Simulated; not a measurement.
**Charge state −1 of H_S in MgSc2S4 (Fd-3m)**

How does the lattice of MgSc2S4 (Fd-3m) respond to H_S at charge −1, and which states lie at the filling edge? The model is a cell of 56 host atoms with 1 S taken out and 1 H put in.

Main program and level: unnamed code; plane-wave PAW DFT, PBEsol; relaxation and single points of a defect supercell at fixed charge in a uniform background.

## Step 1: Starting point

The cell holds 56 atoms: 8 Mg, 16 Sc, 31 S and 1 H. Its edges and angles: a = 10.581 Å, b = 10.581 Å, c = 10.581 Å, α = 90.0°, β = 90.0°, γ = 90.0°. It derives from MgSc2S4 (space group Fd-3m). Nearest the centre at fractional (0.383, 0.617, 0.617): H26 at 0.00 Å, Mg6 at 2.44 Å, Sc12 at 2.56 Å, Sc13 at 2.56 Å, Sc18 at 2.56 Å, S55 at 3.50 Å, S41 at 3.50 Å, S40 at 3.50 Å. The cell carries charge −1.

Known beforehand: the electronic dielectric constant, 6.61, and the static one, 15.67, from a response run on this crystal (DFPT, PBEsol) at that run's own cell.

The cell's shortest repeat is 10.6 Å.

The run is spin-polarised, with the moment locked to 2 μB.

## Step 2: Geometry, PBEsol

Each atom starts 0.05 Å or so off its site in a random direction: a symmetric start keeps its symmetry, and would miss off-centre moves and Jahn–Teller distortions. Forces are taken at one point at (¼, ¼, ¼). The cell holds 1 electron more than the neutral one, with a uniform background that keeps it neutral on the whole. The moment is locked at 2 μB to get this spin state; other moments, where tried, are runs of their own.

File qm1_M2.relax/input.yaml:

```yaml
crystal:
  lattice:
    - [10.58071308, 0.0, 0.0]
    - [0.0, 10.58071308, 0.0]
    - [0.0, 0.0, 10.58071308]
  atoms:
    - { symbol: Mg, position: [0.0, 0.0, 0.0] }
    - { symbol: Mg, position: [0.0, 0.5, 0.5] }
    - { symbol: Mg, position: [0.5, 0.0, 0.5] }
    - { symbol: Mg, position: [0.5, 0.5, 0.0] }
    - { symbol: Mg, position: [0.25, 0.25, 0.25] }
    - { symbol: Mg, position: [0.25, 0.75, 0.75] }
    - { symbol: Mg, position: [0.75, 0.25, 0.75] }
    - { symbol: Mg, position: [0.75, 0.75, 0.25] }
    - { symbol: Sc, position: [0.125, 0.125, 0.625] }
    - { symbol: Sc, position: [0.125, 0.625, 0.125] }
    - { symbol: Sc, position: [0.625, 0.125, 0.125] }
    - { symbol: Sc, position: [0.625, 0.625, 0.625] }
    - { symbol: Sc, position: [0.375, 0.375, 0.625] }
    - { symbol: Sc, position: [0.375, 0.875, 0.125] }
    - { symbol: Sc, position: [0.875, 0.375, 0.125] }
    - { symbol: Sc, position: [0.875, 0.875, 0.625] }
    - { symbol: Sc, position: [0.375, 0.125, 0.875] }
    - { symbol: Sc, position: [0.375, 0.625, 0.375] }
    - { symbol: Sc, position: [0.875, 0.125, 0.375] }
    - { symbol: Sc, position: [0.875, 0.625, 0.875] }
    - { symbol: Sc, position: [0.125, 0.375, 0.875] }
    - { symbol: Sc, position: [0.125, 0.875, 0.375] }
    - { symbol: Sc, position: [0.625, 0.375, 0.375] }
    - { symbol: Sc, position: [0.625, 0.875, 0.875] }
    - { symbol: S, position: [0.38308278, 0.11691722, 0.11691722] }
    - { symbol: S, position: [0.38308278, 0.61691722, 0.61691722] }
    - { symbol: S, position: [0.88308278, 0.11691722, 0.61691722] }
    - { symbol: S, position: [0.88308278, 0.61691722, 0.11691722] }
    - { symbol: S, position: [0.36691722, 0.36691722, 0.86691722] }
    - { symbol: S, position: [0.36691722, 0.86691722, 0.36691722] }
    - { symbol: S, position: [0.86691722, 0.36691722, 0.36691722] }
    - { symbol: S, position: [0.86691722, 0.86691722, 0.86691722] }
    - { symbol: S, position: [0.36691722, 0.13308278, 0.63308278] }
    - { symbol: S, position: [0.36691722, 0.63308278, 0.13308278] }
    - { symbol: S, position: [0.86691722, 0.13308278, 0.13308278] }
    - { symbol: S, position: [0.86691722, 0.63308278, 0.63308278] }
    - { symbol: S, position: [0.11691722, 0.11691722, 0.38308278] }
    - { symbol: S, position: [0.11691722, 0.61691722, 0.88308278] }
    - { symbol: S, position: [0.61691722, 0.11691722, 0.88308278] }
    - { symbol: S, position: [0.61691722, 0.61691722, 0.38308278] }
    - { symbol: S, position: [0.38308278, 0.38308278, 0.38308278] }
    - { symbol: S, position: [0.38308278, 0.88308278, 0.88308278] }
    - { symbol: S, position: [0.88308278, 0.38308278, 0.88308278] }
    - { symbol: S, position: [0.88308278, 0.88308278, 0.38308278] }
    - { symbol: S, position: [0.13308278, 0.36691722, 0.63308278] }
    - { symbol: S, position: [0.13308278, 0.86691722, 0.13308278] }
    - { symbol: S, position: [0.63308278, 0.36691722, 0.13308278] }
    - { symbol: S, position: [0.63308278, 0.86691722, 0.63308278] }
    - { symbol: S, position: [0.13308278, 0.13308278, 0.86691722] }
    - { symbol: S, position: [0.13308278, 0.63308278, 0.36691722] }
    - { symbol: S, position: [0.63308278, 0.13308278, 0.36691722] }
    - { symbol: S, position: [0.63308278, 0.63308278, 0.86691722] }
    - { symbol: S, position: [0.11691722, 0.38308278, 0.11691722] }
    - { symbol: S, position: [0.11691722, 0.88308278, 0.61691722] }
    - { symbol: S, position: [0.61691722, 0.38308278, 0.61691722] }
    - { symbol: S, position: [0.61691722, 0.88308278, 0.11691722] }
  supercell: [1, 1, 1]
  defects: [{ substitution: { at: 25, symbol: H } }]
total_charge: -1
basis:
  ecutwfc: 420
  xc_grid: 2
hamiltonian:
  xc: pbesol
kpoints:
  mp_grid: { grid: [1, 1, 1], shift: [0.25, 0.25, 0.25] }
magnetization:
  spin_polarized: true
  initial_magnetization: 2
  spin_locking: { lock_magnetization: hard }
scf:
  occupations: { method: fixed }
  max_iter: 60
output:
  forces: true
  charged_corrections: { epsilon: 6.61, static_epsilon: 15.67 }
relax:
  f_tol: 0.02
  max_steps: 80
  random_displacement: { amplitude: 0.05, seed: 3634 }
checkpoint:
  write: "../qm1_M2.relax.run"
  compress: false
  write_wavefunctions: true
  write_every: 100000
```

On the command line:

```bash
$ dft run input.yaml --threads 4 --pin off --max-ram 7536MiB --backend cpu --events-out ev --progress --plain --runs-dir out
```

Numbers of over 12 decimals in the logs are rounded to 6 here.

Log:

```text
[... repeated set-up lines and file paths are left out, and long positions are rounded to six places ...]
Engine: dft, aarch64-unknown-linux-gnu
Pseudopotentials: kind: paw
Pseudopotential: Mg, paw, valence charge 10, recommended cutoff 420 eV (normal), Mg.paw
Pseudopotential: Sc, paw, valence charge 11, recommended cutoff 420 eV (normal), Sc.paw
Pseudopotential: S, paw, valence charge 6, recommended cutoff 420 eV (normal), S.paw
Pseudopotential: H, paw, valence charge 1, recommended cutoff 420 eV (normal), H.paw
Functional definition: PBEsol
  exchange = pbesol_x
  correlation = pbesol_c
Crystal: 56 atoms, lattice volume = 1184.527 Å³
Basis set: ecut = 420 eV, 23031 PW (Γ), exchange–correlation on 144×144×144 points (8 copies of the dense FFT grid, shifted against one another)
Bands: 279, of which v1, the nominal top of the filled ones, is band 222 counted from 1 (221 counted from 0)
Symmetry: 1 space group operations
k-points: 1
Non-local potential: Mg, projectors of the file, l = 0: 3, l = 1: 2, l = 2: 1
Non-local potential: Sc, projectors of the file, l = 0: 3, l = 1: 2, l = 2: 3, l = 3: 1
Non-local potential: S, projectors of the file, l = 0: 2, l = 1: 2, l = 2: 2
Non-local potential: H, projectors of the file, l = 0: 2, l = 1: 1
PAW form: soft (Blöchl's): semilocal exchange-correlation on the pseudo side does not see the compensation charge
PAW frozen core: Mg, regenerated for the run's functional, and the local potential with it (the file was generated under x = pbe(κ = 0.804, μ = 0.219515), c = pbe(β = 0.066725))
PAW frozen core: Sc, regenerated for the run's functional, and the local potential with it (the file was generated under x = pbe(κ = 0.804, μ = 0.219515), c = pbe(β = 0.066725))
PAW frozen core: S, regenerated for the run's functional, and the local potential with it (the file was generated under x = pbe(κ = 0.804, μ = 0.219515), c = pbe(β = 0.066725))
PAW one-centre angular grid: Mg, 110 points (default); XC on 64 Gauss nodes
PAW one-centre angular grid: Sc, 590 points (default); XC on 64 Gauss nodes
PAW one-centre angular grid: S, 110 points (default); XC on 64 Gauss nodes
PAW one-centre angular grid: H, 110 points (default); XC on 64 Gauss nodes
Initial density: superposition of atomic densities (chi_scale 0.1, normalization cell, long waves kept (reshape's long-wave potential 0.14 eV rms))
Starting moments: Σ|m| = 2 μB on 56 of 56 sites
Initial wavefunctions: pseudopotential atomic-orbital guess
Functional: x = pbesol(κ = 0.804, μ = 0.123457), c = pbesol(β = 0.046)
SCF iter   1: F=—  HF=-76623.494054 eV  |F-HF|=—  |Δ(HF+E_count)|=         —  Δρ=1.89e-2 (↑1.89e-2 ↓1.82e-2)  dr2=3.88e1  dr2_m=1.24e-1  M=2.000 μB ∫|m|=2.003 μB  β_m=0.30  ethr=3.10e-3  ⟨swp⟩=4.0  Hψ=1663  notcnv=0  defer=102
preconditioner: auto → Resta (q_TF=auto, 2.317 Å⁻¹)  ε∞=6.8  [insulator: Δε(μ)=0.034 eV  Ē_g=7.123 eV  n_scr=250 (ndim 8)  ℏωp=17.1 eV  f_vac=0.000  ε∞_Penn≈6.8]
spin=Collinear: Resta preconditioning applied to the charge; magnetization (m = ρ↑ − ρ↓) channel mixes plain (no charge-response kernel on spin).
SCF iter   2: F=—  HF=-76618.935262 eV  |F-HF|=—  |Δ(HF+E_count)|=    4.56e0  Δρ=1.25e-2 (↑1.19e-2 ↓1.25e-2)  dr2=1.51e1  dr2_m=2.52e-2  M=2.000 μB ∫|m|=2.004 μB  β_m=0.50  ethr=3.10e-3  ⟨swp⟩=3.0  Hψ=612  notcnv=0  defer=105
SCF iter   3: F=—  HF=-76616.612769 eV  |F-HF|=—  |Δ(HF+E_count)|=    2.32e0  Δρ=9.94e-3 (↑9.94e-3 ↓5.13e-3)  dr2=6.61e0  dr2_m=1.45e-1  M=2.000 μB ∫|m|=2.077 μB  β_m=0.47  ethr=3.10e-3  ⟨swp⟩=3.0  Hψ=965  notcnv=0  defer=102
SCF iter   4: F=—  HF=-76616.067892 eV  |F-HF|=—  |Δ(HF+E_count)|=   5.45e-1  Δρ=2.78e-3 (↑2.78e-3 ↓2.47e-3)  dr2=4.77e-1  dr2_m=3.77e-3  M=2.000 μB ∫|m|=2.093 μB  β_m=0.53  ethr=1.49e-3  ⟨swp⟩=3.0  Hψ=909  notcnv=0  defer=106
SCF iter   5: F=—  HF=-76616.075956 eV  |F-HF|=—  |Δ(HF+E_count)|=   8.06e-3  Δρ=1.27e-3 (↑1.27e-3 ↓1.15e-3)  dr2=1.06e-1  dr2_m=5.56e-4  M=2.000 μB ∫|m|=2.132 μB  β_m=0.65  ethr=1.07e-4  ⟨swp⟩=3.0  Hψ=654  notcnv=0  defer=110
SCF iter   6: F=—  HF=-76616.100648 eV  |F-HF|=—  |Δ(HF+E_count)|=   2.47e-2  Δρ=6.32e-4 (↑6.32e-4 ↓4.68e-4)  dr2=2.56e-2  dr2_m=2.81e-4  M=2.000 μB ∫|m|=2.152 μB  β_m=0.65  ethr=2.39e-5  ⟨swp⟩=3.5  Hψ=893  notcnv=0  defer=110
SCF iter   7: F=—  HF=-76616.108597 eV  |F-HF|=—  |Δ(HF+E_count)|=   7.95e-3  Δρ=2.62e-4 (↑2.62e-4 ↓2.31e-4)  dr2=4.24e-3  dr2_m=3.26e-5  M=2.000 μB ∫|m|=2.158 μB  β_m=0.82  ethr=5.77e-6  ⟨swp⟩=3.0  Hψ=812  notcnv=0  defer=110
SCF iter   8: F=—  HF=-76616.113194 eV  |F-HF|=—  |Δ(HF+E_count)|=   4.60e-3  Δρ=1.76e-4 (↑1.76e-4 ↓1.03e-4)  dr2=1.95e-3  dr2_m=3.02e-5  M=2.000 μB ∫|m|=2.157 μB  β_m=0.72  ethr=9.55e-7  ⟨swp⟩=2.0  Hψ=936  notcnv=0  defer=110
SCF iter   9: F=—  HF=-76616.113451 eV  |F-HF|=—  |Δ(HF+E_count)|=   2.57e-4  Δρ=3.90e-5 (↑3.90e-5 ↓3.50e-5)  dr2=9.13e-5  dr2_m=6.38e-7  M=2.000 μB ∫|m|=2.156 μB  β_m=0.86  ethr=4.39e-7  ⟨swp⟩=2.5  Hψ=882  notcnv=0  defer=110
SCF iter  10: F=—  HF=-76616.113529 eV  |F-HF|=—  |Δ(HF+E_count)|=   7.82e-5  Δρ=1.77e-5 (↑1.77e-5 ↓1.31e-5)  dr2=1.91e-5  dr2_m=2.22e-7  M=2.000 μB ∫|m|=2.155 μB  β_m=0.88  ethr=2.06e-8  ⟨swp⟩=2.5  Hψ=804  notcnv=0  defer=110
SCF iter  11: F=—  HF=-76616.113539 eV  |F-HF|=—  |Δ(HF+E_count)|=   9.38e-6  Δρ=1.63e-5 (↑1.63e-5 ↓7.94e-6)  dr2=1.62e-5  dr2_m=2.99e-7  M=2.000 μB ∫|m|=2.154 μB  β_m=0.70  ethr=2.25e-9  ⟨swp⟩=4.0  Hψ=1549  notcnv=0
SCF iter  12: F=-76616.113538 eV  HF=-76616.113537 eV  |F-HF|=1.28e-7  |Δ(HF+E_count)|=   1.30e-6  Δρ=2.29e-6 (↑2.29e-6 ↓2.07e-6)  dr2=2.58e-7  dr2_m=2.15e-9  M=2.000 μB ∫|m|=2.154 μB  ethr=2.25e-9  ⟨swp⟩=2.0  Hψ=1530  notcnv=0
SCF 1 converged in 12 iterations: F = -76616.113538 eV  dr2 = 2.58e-7
  greatest PAW one-centre occupation: 1.000 electrons in one spin orbital (limit 2), on the Mg atom at site 6 (counted from 0), in its partial waves of l = 0
relax step   1: F+E_penalty+E_count = -76616.11353755 eV  Δ(F+E_penalty+E_count) = +0.000e0 eV  max|allowed force component| = 6.186e-1 eV/Å  Δτ_max = 0.0000 Å  (12 SCF iters, dr2 threshold 1.00e-5 eV, accepted)
[... the SCF cycles and remarks between the steps are left out from here to the last step ...]
relax step   2: F+E_penalty+E_count = -76616.64577120 eV  Δ(F+E_penalty+E_count) = -5.322e-1 eV  max|allowed force component| = 2.540e-1 eV/Å  Δτ_max = 0.1950 Å  (8 SCF iters, dr2 threshold 2.39e-5 eV, accepted)
relax step   3: F+E_penalty+E_count = -76616.70244837 eV  Δ(F+E_penalty+E_count) = -5.668e-2 eV  max|allowed force component| = 1.568e-1 eV/Å  Δτ_max = 0.0397 Å  (8 SCF iters, dr2 threshold 4.03e-6 eV, accepted)
relax step   4: F+E_penalty+E_count = -76616.72147875 eV  Δ(F+E_penalty+E_count) = -1.903e-2 eV  max|allowed force component| = 8.189e-2 eV/Å  Δτ_max = 0.0460 Å  (6 SCF iters, dr2 threshold 4.14e-6 eV, accepted)
relax step   5: F+E_penalty+E_count = -76616.73438216 eV  Δ(F+E_penalty+E_count) = -1.290e-2 eV  max|allowed force component| = 8.665e-2 eV/Å  Δτ_max = 0.0733 Å  (7 SCF iters, dr2 threshold 1.83e-6 eV, accepted)
relax step   6: F+E_penalty+E_count = -76616.71292936 eV  Δ(F+E_penalty+E_count) = +2.145e-2 eV  max|allowed force component| = 2.987e-1 eV/Å  Δτ_max = 0.1990 Å  (8 SCF iters, dr2 threshold 2.05e-6 eV, rejected (line search))
relax step   7: F+E_penalty+E_count = -76616.74901907 eV  Δ(F+E_penalty+E_count) = -1.464e-2 eV  max|allowed force component| = 5.443e-2 eV/Å  Δτ_max = 0.0680 Å  (10 SCF iters, accepted)
relax step   8: F+E_penalty+E_count = -76616.75542639 eV  Δ(F+E_penalty+E_count) = -6.407e-3 eV  max|allowed force component| = 3.780e-2 eV/Å  Δτ_max = 0.0950 Å  (8 SCF iters, dr2 threshold 1.17e-6 eV, accepted)
relax step   9: F+E_penalty+E_count = -76616.75643454 eV  Δ(F+E_penalty+E_count) = -1.008e-3 eV  max|allowed force component| = 1.899e-2 eV/Å  Δτ_max = 0.0220 Å  (7 SCF iters, dr2 threshold 5.64e-7 eV, accepted)
iter 1 solved again at ethr=2.91e-11 eV; its pass at ethr=3.10e-3 eV (dr2=1.29e-7 eV) is discarded
SCF iter   1: F=—  HF=-76616.756435 eV  |F-HF|=—  |Δ(HF+E_count)|=         —  Δρ=1.36e-6 (↑1.36e-6 ↓1.06e-6)  dr2=1.29e-7  dr2_m=1.06e-9  M=2.000 μB ∫|m|=2.154 μB  β_m=0.30  ethr=2.91e-11  ⟨swp⟩=1.0  Hψ=1358  notcnv=0  defer=104
SCF iter   2: F=-76616.756435 eV  HF=-76616.756435 eV  |F-HF|=1.41e-8  |Δ(HF+E_count)|=   1.05e-9  Δρ=7.93e-7 (↑7.93e-7 ↓7.46e-7)  dr2=4.73e-8  dr2_m=2.16e-10  M=2.000 μB ∫|m|=2.154 μB  ethr=2.25e-11  ⟨swp⟩=2.0  Hψ=1219  notcnv=0
SCF 10 converged in 2 iterations: F = -76616.756435 eV  dr2 = 4.73e-8
relax step  10: F+E_penalty+E_count = -76616.75643459 eV  Δ(F+E_penalty+E_count) = -5.202e-8 eV  max|allowed force component| = 1.899e-2 eV/Å  Δτ_max = 0.0000 Å  (2 SCF iters, accepted)
NSCF: frozen V_eff on 1 k-points
the band table was solved once a step of the walk had ended and its energy, with any forces and stress, was formed, with the checks that follow a solve (2376 applications of the Hamiltonian). They found nothing against the state; [...]
SCF converged after 2 iterations
Magnetization: 2.0000 μB (223.0000 up, 221.0000 down)
Absolute magnetization: 2.1554 μB (∫|ρ↑−ρ↓|, with the PAW one-centre terms)
Spin contamination: 0.0017 ħ² per cell (⟨S²⟩ above its minimum at these occupations)
Per-site moments (μB) at R_I (Å): [(0.00733869, 1.003930), (0.00775653, 0.997398), (0.00795084, 0.998422), [... 53 left out ...]
Free energy (F): -76616.756435 eV
Harris-Foulkes:  -76616.756435 eV  (|F-HF|=1.41e-8)
Internal energy: -76616.756435 eV  (E = F + TS)
E sigma→0 (E₀):  -76616.756435 eV
Fermi energy:    7.699283 (↑ 7.699283, ↓ 5.604685) eV
--- Per-component energies (eV) ---
  E_band       = -5861.187204
  E_kinetic    = 8157.140014
  E_local      = -33567.332112  (includes V_loc(G=0)·N_el)
  E_nonlocal   = 2956.175667
  E_hartree    = 11964.519468
  E_xc         = -4915.716898
  E_vxc        = -5132.362879  (∫ρ·V_xc dr)
  E_paw        = -35260.724402  (= ΣΔE_a)
  E_vpaw       = -2203.844926  (= ΣTr[D̂ρ^β])
  E_aug_tail   = -0.000858  (compensation charges beyond the density's cutoff)
  E_ewald      = -25955.273041
  E_core_change = 4.455727  (= ΣΔE_core)
  E_smearing   = -0.000000  (= −TS)
  E_closure    = 0.000000  (closes the sum)
  E_deformation_potential = -13.331974  (in the stress; not in F)
  Σ components = -76616.756435   (vs F -76616.756435, Δ=0.00e0)
--- Forces (eV/Å), atoms counted from 1 ---
  atom   1  Mg    -0.00285655    -0.00471954    -0.00192853
  atom   2  Mg     0.00146437    -0.00216259     0.00194637
  [... 3 atoms left out ...]
  atom   6  Mg    -0.00045123     0.00480215     0.00231151
  [... 5 atoms left out ...]
  atom  12  Sc     0.00231713    -0.00770733     0.00800492
  atom  13  Sc     0.00544704     0.00063650     0.00183777
  [... 4 atoms left out ...]
  atom  18  Sc     0.00422123    -0.00461001    -0.00737233
  [... 7 atoms left out ...]
  atom  26  H     -0.00777846     0.00307565    -0.00164230
  [... 13 atoms left out ...]
  atom  40  S      0.00215972     0.00150483    -0.00841033
  atom  41  S     -0.00622347    -0.00101270    -0.00767687
  [... 3 atoms left out ...]
  atom  45  S      0.00329706     0.00477859    -0.00925619
  [... 4 atoms left out ...]
  atom  50  S      0.00132605    -0.00212267     0.00540384
  [... 4 atoms left out ...]
  atom  55  S      0.00502090    -0.00747515    -0.00257494
  [... 1 atom left out ...]
  max |Σ_I F_I| component: 8.67e-5 eV/Å
--- Charged-cell corrections in eV (Makov–Payne, q = -1.000 e, ε = 15.670) ---
  F (periodic)     = -76616.756435  (uncorrected; the corrections below are reported, never added to it)
  E_corr1          = +0.123209  (monopole, q²α_M/2εL)
  F Makov-Payne    = -76616.633226  (F + E_corr1; no measured alignment; for a localised charge, not one spread in a band: unchecked)
  no potential alignment in this run, which stands beside a crystal: run the host's input off dft write-host-input, and read the two finished runs by dft place-levels (neither reads a slab, a wire or a sheet, whose cell leaves a vacuum)
--- Band table (eV) ---
  k-point 0 ↑: bands = ["-69.0603", "-68.6191", "-68.6191", "-68.5990", [... 271 left out ...] "9.9679", "9.9762", "10.0229", "10.0384"]
  k-point 0 ↓: bands = ["-69.0576", "-68.6157", "-68.6157", "-68.5949", [... 271 left out ...] "10.0119", "10.0226", "10.0639", "10.0958"]
--- Relaxed structure (10 steps of the walk, 9 accepted, 0 SCFs on fresh bases) ---
  F+E_penalty+E_count = -76616.75643459 eV   max|allowed force component| = 1.899e-2 eV/Å
  atoms:
    - { symbol: Mg, position: [0.000449, 0.000228, -7.251838449085269e-5] }
    - { symbol: Mg, position: [0.000496, 0.497893, 0.497611] }
    [... 3 atoms left out ...]
    - { symbol: Mg, position: [0.267837, 0.730672, 0.730315] }
    [... 5 atoms left out ...]
    - { symbol: Sc, position: [0.637419, 0.627878, 0.627478] }
    - { symbol: Sc, position: [0.371604, 0.367244, 0.627483] }
    [... 4 atoms left out ...]
    - { symbol: Sc, position: [0.371641, 0.627733, 0.367069] }
    [... 7 atoms left out ...]
    - { symbol: H, position: [0.377495, 0.614803, 0.614752] }
    [... 13 atoms left out ...]
    - { symbol: S, position: [0.611645, 0.620448, 0.388435] }
    - { symbol: S, position: [0.380390, 0.387349, 0.387227] }
    [... 3 atoms left out ...]
    - { symbol: S, position: [0.133368, 0.368520, 0.633335] }
    [... 4 atoms left out ...]
    - { symbol: S, position: [0.133478, 0.633415, 0.368253] }
    [... 4 atoms left out ...]
    - { symbol: S, position: [0.611559, 0.388776, 0.620238] }
    [... 1 atom left out ...]
```

Run time: 4.3 min. Hardware: 4 threads of Arm Neoverse V2, shared host; peak memory 3.4 GiB; 17 min of CPU time.

Step by step:

```tsv
step	energy less that of the first step (eV)	largest force component (eV/Å)
1	0.0000	0.6186
2	-0.5322	0.2540
3	-0.5889	0.1568
4	-0.6079	0.0819
5	-0.6208	0.0867
6	-0.5994	0.2987
7	-0.6355	0.0544
8	-0.6419	0.0378
9	-0.6429	0.0190
10	-0.6429	0.0190
```

Relaxation step 6 was tried and not accepted.

The atoms that moved most (Å, from the sites as typed, ahead of the random displacement, the mean shift of all atoms taken out):

```tsv
atom	dx	dy	dz	length
Mg6	0.187	-0.204	-0.206	0.345
Sc12	0.129	0.031	0.029	0.136
Sc13	-0.038	-0.082	0.029	0.095
S42	-0.022	-0.065	-0.065	0.094
Sc18	-0.037	0.029	-0.081	0.094
S55	-0.059	0.060	0.038	0.092
S40	-0.058	0.037	0.059	0.091
S38	0.054	0.022	-0.055	0.080
```

The largest force component ends at 0.0190 eV/Å, within the tolerance of 0.02 eV/Å. The energy fell by 0.64 eV, counted from the randomly displaced start.

Neighbours of H26 at the end:

```tsv
atom	distance (Å)
Mg6	2.084
Sc13	2.624
Sc18	2.625
Sc12	2.757
S41	3.404
S55	3.443
S40	3.446
S45	3.674
S50	3.675
S29	3.724
S30	3.727
```

[end of part 1 of 2]

[Logs are printed without paths, hosts, clocks, repeated set-up lines and the standing remarks that a program may print on its own settings, such as how far it seeks lower states.]

[Hosts, paths, dates, database ids (printed as entryN), source tags and the programs' standing remarks are cut or masked in the printed files.]

[A defect's name tells the site on which it was built; relaxed atoms can leave that site.]

[For some hosts the program warned that the k-mesh of the response run may be too coarse for force constants and the static dielectric constant; such warnings are not shown here.]
